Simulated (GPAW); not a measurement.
# PbI2 (P-3m1): one start, several treatments of the self-energy

How much does the gap of PbI2 (P-3m1) depend on the approximation to the self-energy?

Calculated with GPAW 26.7.0; PBE and many-body steps on it, plane waves.

### 1. Starting point

It takes space group P-3m1 (No. 164, trigonal). Conventional cell: a = 4.555 Å, b = 4.555 Å, c = 6.977 Å, α = 90.00°, β = 90.00°, γ = 120.00°. Nearest to Pb lie 6 I at 3.21 Å. Nearest to I lie 3 Pb at 3.21 Å. Farther neighbours and most contacts between anions are not listed.

As a file:

```cif
data_structure
_symmetry_space_group_name_H-M 'P-3m1'
_symmetry_Int_Tables_number 164
_cell_length_a 4.5550
_cell_length_b 4.5550
_cell_length_c 6.9770
_cell_angle_alpha 90.000
_cell_angle_beta 90.000
_cell_angle_gamma 120.000
_cell_volume 125.36
loop_
_atom_site_label
_atom_site_type_symbol
_atom_site_symmetry_multiplicity
_atom_site_Wyckoff_symbol
_atom_site_fract_x
_atom_site_fract_y
_atom_site_fract_z
_atom_site_occupancy
Pb1 Pb 1 a 0.00000 0.00000 0.00000 1
I1 I 2 d 0.33333 0.66667 0.26500 1
```

The cell and positions come from the Crystallography Open Database and are kept as given unless a step says otherwise. Spin-orbit coupling is left out unless a step names it.

### 2. Empty states on the mesh, 3×3×4 mesh, 294 bands

This step: GPAW 26.7.0; DFT, PBE, plane waves, PAW.

The sums over transitions need many empty states on a uniform mesh; this step solves for them.

Input file run.py:

```python
import json
import numpy as np
from gpaw.mpi import world
from gpaw import GPAW

calc = GPAW('gs.gpw').fixed_density(kpts={'size': (3, 3, 4), 'gamma': True},
    parallel={'domain': 1, 'band': 1},
    txt='nscf.txt')
calc.diagonalize_full_hamiltonian(nbands=294)
calc.write('full.gpw', mode='all')
res = {}
kpts = calc.get_ibz_k_points()
res['kpts'] = kpts
res['eigenvalues'] = [calc.get_eigenvalues(kpt=k) for k in range(len(kpts))]
res['n_electrons'] = calc.get_number_of_electrons()

if world.rank == 0:
    with open('result.json', 'w') as f:
        json.dump(res, f, default=lambda x: x.tolist())
```

Run with:

```
$ mpirun -n 4 gpaw python run.py
```

Numbers of over 12 decimals in the logs are rounded to 6 here.

Log:

```text
Diagonalizing LCAO Hamiltonian
Converting LCAO to pw mode
convergence criteria:
- Maximum integral of absolute [eigenst]ate change: 4e-08 eV^2 / valence electron
maximum number of iterations: 100

SCF iterations
|iter     |     time |      energy | eigst |  dens |
|iter:   1|  |             | +1.09 |       |
|iter:   2|  |             | -0.02 |       |
|iter:   3|  |             | -1.21 |       |
[...]
|iter:   9|  |             | -6.43 |       |
|iter:  10|  |             | -7.19 |       |
|iter:  11|  |             | -7.81c|       |
SCF steps: 11
  __  _  _
 | _ |_)|_||  |
 |__||  | ||/\| - 26.7.0

Input parameters:
  mode=PW(ecut=450.000000),
  convergence={'density': 1e-06, 'bands': -3},
  gpts=array([24, 24, 35]),
  kpts=MonkhorstPack(size=(3, 3, 4), gamma=True),
  maxiter=100,
  nbands=21,
  occupations=Occupations(name='fermi-dirac', width=0.001, fixmagmom=False),
  parallel={'domain': 1, 'band': 1},
  xc=XC(name='PBE')
Matrix size: 2712x2712
# Writing to full.gpw (mode='all')
  [... matrices ...]

timing:  # [seconds]
  Total: 51.596  # ━━━━━━━━━━━━━━━━━━━━━━━━━━━━━━━━━━━━━━━━━━━━━━━━━━━━━━━━━━
```

Elapsed: 56 s, on 4 MPI ranks of Arm Neoverse V2, shared host; peak memory 3 GiB.

This step gave:

```yaml
gap: 2.196 eV
k_of_the_valence_top: 0, 0, 0.5
k_of_the_conduction_bottom: 0, 0, 0.5
least_direct_gap: 2.196 eV
k_points_computed: 10
lowest_point_of_the_top_converged_band_above_the_valence_top: 91.7737 eV
```

On this mesh the gap is 2.196 eV.

### 3. G0W0, Godby-Needs plasmon pole

G0W0 replaces the xc potential by the self-energy, built once from these orbitals. Only a window of levels is corrected, while the sums run over the empty bands that the input names.

This step: G0W0 with a vertex from the rALDA kernel on PBE, plane waves, PAW.

Input file run.py:

```python
import json
import numpy as np
from gpaw.mpi import world
from gpaw.response.g0w0 import G0W0

gw = G0W0('full.gpw',
    filename='gw',
    kpts=[0, 2],
    bands=(12, 16),
    ecut=100,
    nbands=284,
    integrate_gamma='WS',
    ppa=True,
    xc='rALDA',
    fxc_mode=None,
    fxc_modes=['GWP', 'GWS', 'GWG'],
    do_GW_too=True)
gw.calculate()
res = {mode: {k: v for k, v in r.items() if k != 'sigma_eskwn'}
       for mode, r in gw.all_results.items()}

if world.rank == 0:
    with open('result.json', 'w') as f:
        json.dump(res, f, default=lambda x: x.tolist())
```

Run with:

```
$ mpirun -n 4 gpaw python run.py
```

Log:

```text
Using integrator: PointIntegrator
FrequencyGridDescriptor(from 0.000+0.000j to 0.000+27.211j eV, 2 points)
Nonperiodic BCs:  [False False False]
Using integrator: PointIntegrator
FrequencyGridDescriptor(from 0.000+0.000j to 0.000+27.211j eV, 2 points)
Nonperiodic BCs:  [False False False]
  ___  _ _ _
 |   || | | |
 | | || | | |
 |__ ||_____|
 |___|

BZ k-points: Symmetries present (total): 12

  [... matrices ...]
36 k-points: 3 x 3 x 4 Monkhorst-Pack grid + [0.000000,0.000000,1/8]
10 k-points in the irreducible part of the Brillouin zone
       k-points in crystal coordinates                weights
   0:     0.00000000    0.00000000    0.00000000          1/36
   1:     0.00000000    0.00000000    0.25000000          2/36
   2:     0.00000000    0.00000000    0.50000000          1/36
   3:     0.33333333    0.00000000   -0.25000000          6/36
   4:     0.33333333    0.00000000    0.00000000          6/36
   5:     0.33333333    0.00000000    0.25000000          6/36
   6:     0.33333333    0.00000000    0.50000000          6/36
   7:     0.33333333    0.33333333    0.00000000          2/36
   8:     0.33333333    0.33333333    0.25000000          4/36
   9:     0.33333333    0.33333333    0.50000000          2/36

Distributing spins, k-points and bands (1 x 2 x 4) over 4 processes
Number of blocks: 1

Quasi particle states:
k-points (IBZ indices): [0, 2]
Band range: (12, 16)
  [... matrices ...]
Computational parameters:
Plane wave cut-off: 100 eV
Number of bands: 284
Coulomb cutoff: None
Broadening: 0.1 eV

fxc modes: GW, GWG, GWP, GWS
Kernel: rALDA
Using Godby-Needs plasmon-pole approximation:
  Fitting energy: i*E0, E0 = 1.000 Hartree
Summing all q:

Calculating screened Coulomb potential
No Coulomb truncation
FrequencyGridDescriptor(from 0.000+0.000j to 0.000+27.211j eV, 2 points)
Removing empty qpoint cache files...

Calculating chi0 body with:
    Ground state adapter containing:
    Number of spins: 1
    Number of kpoints: 36
    Number of irreducible kpoints: 10
    Number of completely occupied states: 14
    Number of partially occupied states: 14
    Occupied states memory: 4.306640625 M / cpu

    Linear response parametrization:
    q_c: [0.0, 0.0, 0.0]
    Number of frequency points: 2
    Planewave cutoff: 100.0
    Number of bands: 284
    Number of planewaves: 299
    Broadening (eta): 1e-06
    comm.size: 4
    kncomm.size: 4
    blockcomm.size: 1

    Memory estimate of potentially large arrays:
        chi0_wGG: 2.728302 M / cpu
Integrating chi0 body.

Symmetries of q_c:
    Direct symmetries (Uq -> q): 12
    Indirect symmetries (TUq -> q): 0
In total 12 allowed symmetries.

  [... matrices ...]
10 groups of equivalent kpoints. 72.222222% reduction.

Integral kind: response function
Integrating chi0 head and wings.

Symmetries of q_c:
    Direct symmetries (Uq -> q): 12
    Indirect symmetries (TUq -> q): 0
In total 12 allowed symmetries.

  [... matrices ...]
10 groups of equivalent kpoints. 72.222222% reduction.

Integral kind: response function wings
Calculating rALDA kernel at 100.0 eV cutoff
q point 0 complete
q point 1 complete
q point 2 complete
q point 3 complete
q point 4 complete
q point 5 complete
q point 6 complete
q point 7 complete
q point 8 complete
q point 9 complete

Calculating chi0 body with:
    Ground state adapter containing:
[... the further q-points ...]

Results:
f:      Occupation numbers
eps:     KS-eigenvalues [eV]
vxc:     KS vxc [eV]
exx:     Exact exchange [eV]
sigma:   Self-energies [eV]
dsigma:  Self-energy derivatives
Z:       Renormalization factors
qp:      QP-energies [eV]

k-point 0 (0): (0.000, 0.000, 0.000)                GWP
band       f     eps     vxc     exx   sigma  dsigma       Z      qp
                                                                  GWP
  12   1.000   1.761 -14.513 -17.400   1.835  -0.287   0.777   0.944
  13   1.000   1.986 -14.620 -17.270   1.721  -0.287   0.777   1.264
  14   0.000   5.152 -11.101  -7.428  -3.473  -0.245   0.803   5.313
  15   0.000   6.051 -12.349  -8.498  -3.538  -0.254   0.798   6.301
                                                                  GWS
  12   1.000   1.761 -14.513 -17.400   2.245  -0.251   0.799   1.248
  13   1.000   1.986 -14.620 -17.270   2.133  -0.252   0.799   1.573
[...]
GWG
[...]
GW
[...]
k-point 1 (2): (0.000, 0.000, 0.500)                GWP
band       f     eps     vxc     exx   sigma  dsigma       Z      qp
                                                                  GWP
[...]
GWS
[...]
GWG
[...]
GW
[...]
13   1.000   2.718 -15.313 -17.194   1.147  -0.257   0.796   2.134
  14   0.000   4.914 -10.973  -7.319  -3.320  -0.227   0.815   5.187
  15   0.000   5.860 -12.015  -8.258  -3.332  -0.235   0.810   6.205
```

The job ended after 12 min (4 MPI ranks; peak memory 7.9 GiB; 48 min of CPU time).

Numbers from this step:

```
gap with the vertex in the polarisability    : 2.954 eV
gap with the vertex in the self-energy       : 3.213 eV
gap with the vertex in both                  : 3.129 eV
G0W0 gap on the points computed              : 3.053 eV
least direct G0W0 gap on the computed points : 3.053 eV
Z at the valence top                         : 0.7958
Z at the conduction bottom                   : 0.8152
starting gap on the mesh                     : 2.196 eV
k of the valence top                         : 0, 0, 0.5
k of the conduction bottom                   : 0, 0, 0.5
```

The gap on the mesh goes from 2.20 eV to 3.05 eV, a correction of +0.86 eV.

### 4. G0W0 with rALDA vertex

Changes to run.py since step 3:

```diff
@@ -9,4 +9,4 @@
     bands=(12, 16),
-    ecut=100,
-    nbands=284,
+    ecut=60,
+    nbands=132,
     integrate_gamma='WS',
@@ -14,5 +14,3 @@
     xc='rALDA',
-    fxc_mode=None,
-    fxc_modes=['GWP', 'GWS', 'GWG'],
-    do_GW_too=True)
+    fxc_mode='GWG')
 gw.calculate()
```

Run with:

```
$ mpirun -n 4 gpaw python run.py
```

Log:

```text
Using integrator: PointIntegrator
FrequencyGridDescriptor(from 0.000+0.000j to 0.000+27.211j eV, 2 points)
Nonperiodic BCs:  [False False False]
Using integrator: PointIntegrator
FrequencyGridDescriptor(from 0.000+0.000j to 0.000+27.211j eV, 2 points)
Nonperiodic BCs:  [False False False]
  ___  _ _ _
 |   || | | |
 | | || | | |
 |__ ||_____|
 |___|

BZ k-points: Symmetries present (total): 12

  [... matrices ...]
36 k-points: 3 x 3 x 4 Monkhorst-Pack grid + [0.000000,0.000000,1/8]
10 k-points in the irreducible part of the Brillouin zone
       k-points in crystal coordinates                weights
   0:     0.00000000    0.00000000    0.00000000          1/36
   1:     0.00000000    0.00000000    0.25000000          2/36
   2:     0.00000000    0.00000000    0.50000000          1/36
[...]
8:     0.33333333    0.33333333    0.25000000          4/36
   9:     0.33333333    0.33333333    0.50000000          2/36

Distributing spins, k-points and bands (1 x 2 x 4) over 4 processes
Number of blocks: 1

Quasi particle states:
k-points (IBZ indices): [0, 2]
Band range: (12, 16)
  [... matrices ...]
Computational parameters:
Plane wave cut-off: 60 eV
Number of bands: 132
Coulomb cutoff: None
Broadening: 0.1 eV

fxc modes: GWG
Kernel: rALDA
Using Godby-Needs plasmon-pole approximation:
  Fitting energy: i*E0, E0 = 1.000 Hartree
Summing all q:

Calculating screened Coulomb potential
No Coulomb truncation
FrequencyGridDescriptor(from 0.000+0.000j to 0.000+27.211j eV, 2 points)
Removing empty qpoint cache files...

Calculating chi0 body with:
    Ground state adapter containing:
    Number of spins: 1
    Number of kpoints: 36
    Number of irreducible kpoints: 10
    Number of completely occupied states: 14
    Number of partially occupied states: 14
[...]
Linear response parametrization:
    q_c: [0.0, 0.0, 0.0]
    Number of frequency points: 2
    Planewave cutoff: 60.0
    Number of bands: 132
    Number of planewaves: 135
    Broadening (eta): 1e-06
    comm.size: 4
    kncomm.size: 4
    blockcomm.size: 1

    Memory estimate of potentially large arrays:
        chi0_wGG: 0.556183 M / cpu
Integrating chi0 body.

Symmetries of q_c:
    Direct symmetries (Uq -> q): 12
    Indirect symmetries (TUq -> q): 0
In total 12 allowed symmetries.

  [... matrices ...]
10 groups of equivalent kpoints. 72.222222% reduction.

Integral kind: response function
Integrating chi0 head and wings.

Symmetries of q_c:
    Direct symmetries (Uq -> q): 12
    Indirect symmetries (TUq -> q): 0
In total 12 allowed symmetries.

  [... matrices ...]
10 groups of equivalent kpoints. 72.222222% reduction.

Integral kind: response function wings
Calculating rALDA kernel at 60.0 eV cutoff
q point 0 complete
q point 1 complete
q point 2 complete
[...]
q point 8 complete
q point 9 complete

Calculating chi0 body with:
    Ground state adapter containing:
[... the further q-points ...]

Results:
f:      Occupation numbers
eps:     KS-eigenvalues [eV]
vxc:     KS vxc [eV]
exx:     Exact exchange [eV]
sigma:   Self-energies [eV]
dsigma:  Self-energy derivatives
Z:       Renormalization factors
qp:      QP-energies [eV]

k-point 0 (0): (0.000, 0.000, 0.000)                GWG
band       f     eps     vxc     exx   sigma  dsigma       Z      qp
                                                                  GWG
  12   1.000   1.761 -14.513 -17.400   2.403  -0.259   0.794   1.376
  13   1.000   1.986 -14.620 -17.270   2.294  -0.260   0.794   1.703
  14   0.000   5.152 -11.101  -7.428  -2.787  -0.214   0.824   5.883
[...]
k-point 1 (2): (0.000, 0.000, 0.500)                GWG
band       f     eps     vxc     exx   sigma  dsigma       Z      qp
                                                                  GWG
[...]
14   0.000   4.914 -10.973  -7.319  -2.781  -0.209   0.827   5.636
  15   0.000   5.860 -12.015  -8.258  -2.760  -0.220   0.820   6.678
```

Run time: 2.6 min. Hardware: 4 MPI ranks; peak memory 3.8 GiB; 10 min of CPU time.

Numbers from this step:

* quasiparticle gap on the points computed: 3.053 eV
* least direct quasiparticle gap on the computed points: 3.053 eV
* Z at the valence top: 0.8042
* Z at the conduction bottom: 0.8270
* starting gap on the mesh: 2.196 eV
* k of the valence top: 0, 0, 0.5
* k of the conduction bottom: 0, 0, 0.5

Against G0W0 in GPAW (3×3×4 mesh, 284 bands, screening to 100 eV, Godby-Needs plasmon pole), the gap moves by −0.0001 eV.

### 5. Side by side

Times are wall times on 4 MPI ranks of Arm Neoverse V2, shared host, good to a factor of about two.

```
                           run   mesh  bands  screening cutoff (eV)  DFT gap (eV)  gap on the mesh (eV)  direct (eV)     time
G0W0, Godby-Needs plasmon pole  3×3×4    284                    100         2.196                 3.053        3.053   12 min
        G0W0 with rALDA vertex  3×3×4    132                     60         2.196                 3.053        3.053  2.6 min
```

### 6. Outcome

```yaml
g0w0_godby_needs_plasmon_pole: 3.053 eV
g0w0_with_ralda_vertex: 3.053 eV
known_limits: not at the basis limit; no spin-orbit coupling; coarse k mesh
```

What this shows: G0W0 with rALDA vertex: no change against G0W0, Godby-Needs plasmon pole, at other bands or cutoff, so not like for like. With the rALDA kernel as a vertex the gap is 2.95 eV (in the polarisability), 3.21 eV (in the self-energy) and 3.13 eV (in both), against 3.05 eV without. Bands and cutoff are finite, so the gap is not at the basis limit. The miss can reach some tenths of an eV and take either sign; the mesh is an error of its own. These stock PAW sets were not made for GW; the filled d or f shell of I lies in the frozen core, which bears on start and correction. In the G0W0 runs levels were corrected at 2 k points alone, so a gap called «on the mesh» is the least over those, and an edge elsewhere would be missed. The 3×3×4 mesh is coarse for this cell, which bears on the long-range parts of exchange and screening. Where an edge is built on 6p states of lead, bismuth or thallium, scalar-relativistic gaps usually stand too wide, by a few tenths to over one eV. The many-body steps are scalar-relativistic: spin-orbit coupling is not in them.

[Paths, hosts, dates, memory and timing lines, banners, echoed tables and standing remarks are left out of the program output.]

[Logs are printed without paths, hosts, clocks, repeated set-up lines and the standing remarks that a program may print on its own settings, such as how far it seeks lower states.]

[Runs of the session that timed out or met a known fault of the program may be left out.]

[Hosts, paths, dates, database ids (printed as entryN), source tags and the programs' standing remarks are cut or masked in the printed files.]
